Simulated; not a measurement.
# CoGe: which magnetic order is lowest

Does CoGe prefer parallel or opposed moments?

Method: PBE; plane-wave spin-polarised DFT, collinear, PAW, self-consistent single point; PAW set soft_1.

Report form: the programs' logs are mostly left out.

**1. Starting point**

The structure is cubic, space group P2_13 (No. 198). The conventional cell has a = 4.579 Å, b = 4.579 Å, c = 4.579 Å, α = 90.00°, β = 90.00°, γ = 90.00°. Nearest to Co lie 7 Ge at 2.36 to 2.57 Å. Ge has 7 Co at 2.36 to 2.57 Å nearest. Farther neighbours are not listed.

Structure file:

```cif
data_structure
_symmetry_space_group_name_H-M 'P 1'
_symmetry_Int_Tables_number 1
_cell_length_a 4.5795
_cell_length_b 4.5795
_cell_length_c 4.5795
_cell_angle_alpha 90.000
_cell_angle_beta 90.000
_cell_angle_gamma 90.000
_cell_volume 96.04
loop_
_atom_site_label
_atom_site_type_symbol
_atom_site_fract_x
_atom_site_fract_y
_atom_site_fract_z
_atom_site_occupancy
Co1 Co 0.13683 0.13683 0.13683 1
Co2 Co 0.36317 0.86317 0.63683 1
Co3 Co 0.63683 0.36317 0.86317 1
Co4 Co 0.86317 0.63683 0.36317 1
Ge5 Ge 0.83981 0.83981 0.83981 1
Ge6 Ge 0.66019 0.16019 0.33981 1
Ge7 Ge 0.33981 0.66019 0.16019 1
Ge8 Ge 0.16019 0.33981 0.66019 1
```

**2. Start 1: ferro ++++**

A self-consistent run from these starting moments shows which magnetic state they lead to.

All moments start parallel, the simplest order.

The input, input.yaml:

```yaml
crystal:
  lattice:
    - [4.57947466, 0.0, 0.0]
    - [0.0, 4.57947466, 0.0]
    - [0.0, 0.0, 4.57947466]
  atoms:
    - { symbol: Co, position: [0.13683062, 0.13683062, 0.13683062], spin: 2.0 }
    - { symbol: Co, position: [0.36316938, 0.86316938, 0.63683062], spin: 2.0 }
    - { symbol: Co, position: [0.63683062, 0.36316938, 0.86316938], spin: 2.0 }
    - { symbol: Co, position: [0.86316938, 0.63683062, 0.36316938], spin: 2.0 }
    - { symbol: Ge, position: [0.83980821, 0.83980821, 0.83980821] }
    - { symbol: Ge, position: [0.66019179, 0.16019179, 0.33980821] }
    - { symbol: Ge, position: [0.33980821, 0.66019179, 0.16019179] }
    - { symbol: Ge, position: [0.16019179, 0.33980821, 0.66019179] }
magnetization:
  spin_polarized: true
kpoints:
  mp_grid: { grid: [8, 8, 8] }
hamiltonian:
  xc: pbe
  pseudopotentials: { kind: paw, paw: { folder: soft_1 } }
scf:
  occupations: { method: fermi_dirac, width: 0.05 }
  lower_state_search: "off"
checkpoint:
  write: ground.run
  compress: false
  write_wavefunctions: false
  write_every: 100000
```

The run is started by

```
$ dft run input.yaml --threads 4 --pin off --max-ram 15360MiB --backend cpu --events-out ev --progress --plain --runs-dir out
```

The job ended after 31 s (4 threads of Arm Neoverse V2, shared host; peak memory 0.76 GiB; 1.9 min of CPU time).

The site moment vanishes on all atoms.

The run ends non-magnetic by the rule used here (no moment over 0.15 μB; the largest is 0.000).

**3. Order 2, typed as antiferro ++−−**

Now an order with opposed moments, at the same cutoff and smearing.

Edit input.yaml of step 2 so:

```diff
@@ -8,4 +8,4 @@
     - { symbol: Co, position: [0.36316938, 0.86316938, 0.63683062], spin: 2.0 }
-    - { symbol: Co, position: [0.63683062, 0.36316938, 0.86316938], spin: 2.0 }
-    - { symbol: Co, position: [0.86316938, 0.63683062, 0.36316938], spin: 2.0 }
+    - { symbol: Co, position: [0.63683062, 0.36316938, 0.86316938], spin: -2.0 }
+    - { symbol: Co, position: [0.86316938, 0.63683062, 0.36316938], spin: -2.0 }
     - { symbol: Ge, position: [0.83980821, 0.83980821, 0.83980821] }
```

Wall time 2.1 min (4 threads); peak memory 1.8 GiB; 8.3 min of CPU time.

The site moment vanishes on all atoms.

The run ends non-magnetic by the rule used here (no moment over 0.15 μB; the largest is 0.000).

**4. Start 3: ferri +++−**

Edit input.yaml of step 3 so:

```diff
@@ -8,3 +8,3 @@
     - { symbol: Co, position: [0.36316938, 0.86316938, 0.63683062], spin: 2.0 }
-    - { symbol: Co, position: [0.63683062, 0.36316938, 0.86316938], spin: -2.0 }
+    - { symbol: Co, position: [0.63683062, 0.36316938, 0.86316938], spin: 2.0 }
     - { symbol: Co, position: [0.86316938, 0.63683062, 0.36316938], spin: -2.0 }
```

Wall time 60 s (4 threads); peak memory 1.1 GiB; 3.9 min of CPU time.

The site moment vanishes on all atoms.

The run ends non-magnetic by the rule used here (no moment over 0.15 μB; the largest is 0.000).

**5. Summary of results**

```json
{"lowest state found": "non-magnetic", "starts that kept a moment": "0 of 3"}
```

None of the 3 starts keeps a moment, so these runs find no magnetism at this level; orders in larger cells may still exist. The runs' energies spread over under 0.001 meV an atom.

What this leaves open: Only free energies at a smearing of 0.05 eV are compared; with states at the Fermi level the differences shift at zero width. Only 1 distinct collinear end states were compared; further patterns, canted and longer-period orders are not in the ranking. The cell is a computed entry of a database, at its computed volume; whether it is the phase that this substance takes at low temperature was not checked, so the results belong to this structure alone. The program's own search for lower states was off in the run that this rests on.

[Logs and program files are shortened in this print: banners, set-up blocks, solver, clock and traceback lines can be left out without a mark of their own.]

[Logs are printed without paths, hosts, clocks, repeated set-up lines and the standing remarks that a program may print on its own settings, such as how far it seeks lower states.]

[Hosts, paths, dates, database ids (printed as entryN), source tags and the programs' standing remarks are cut or masked in the printed files.]

[Where a cell is said to come from a database of computed structures, the database is the Materials Project.]
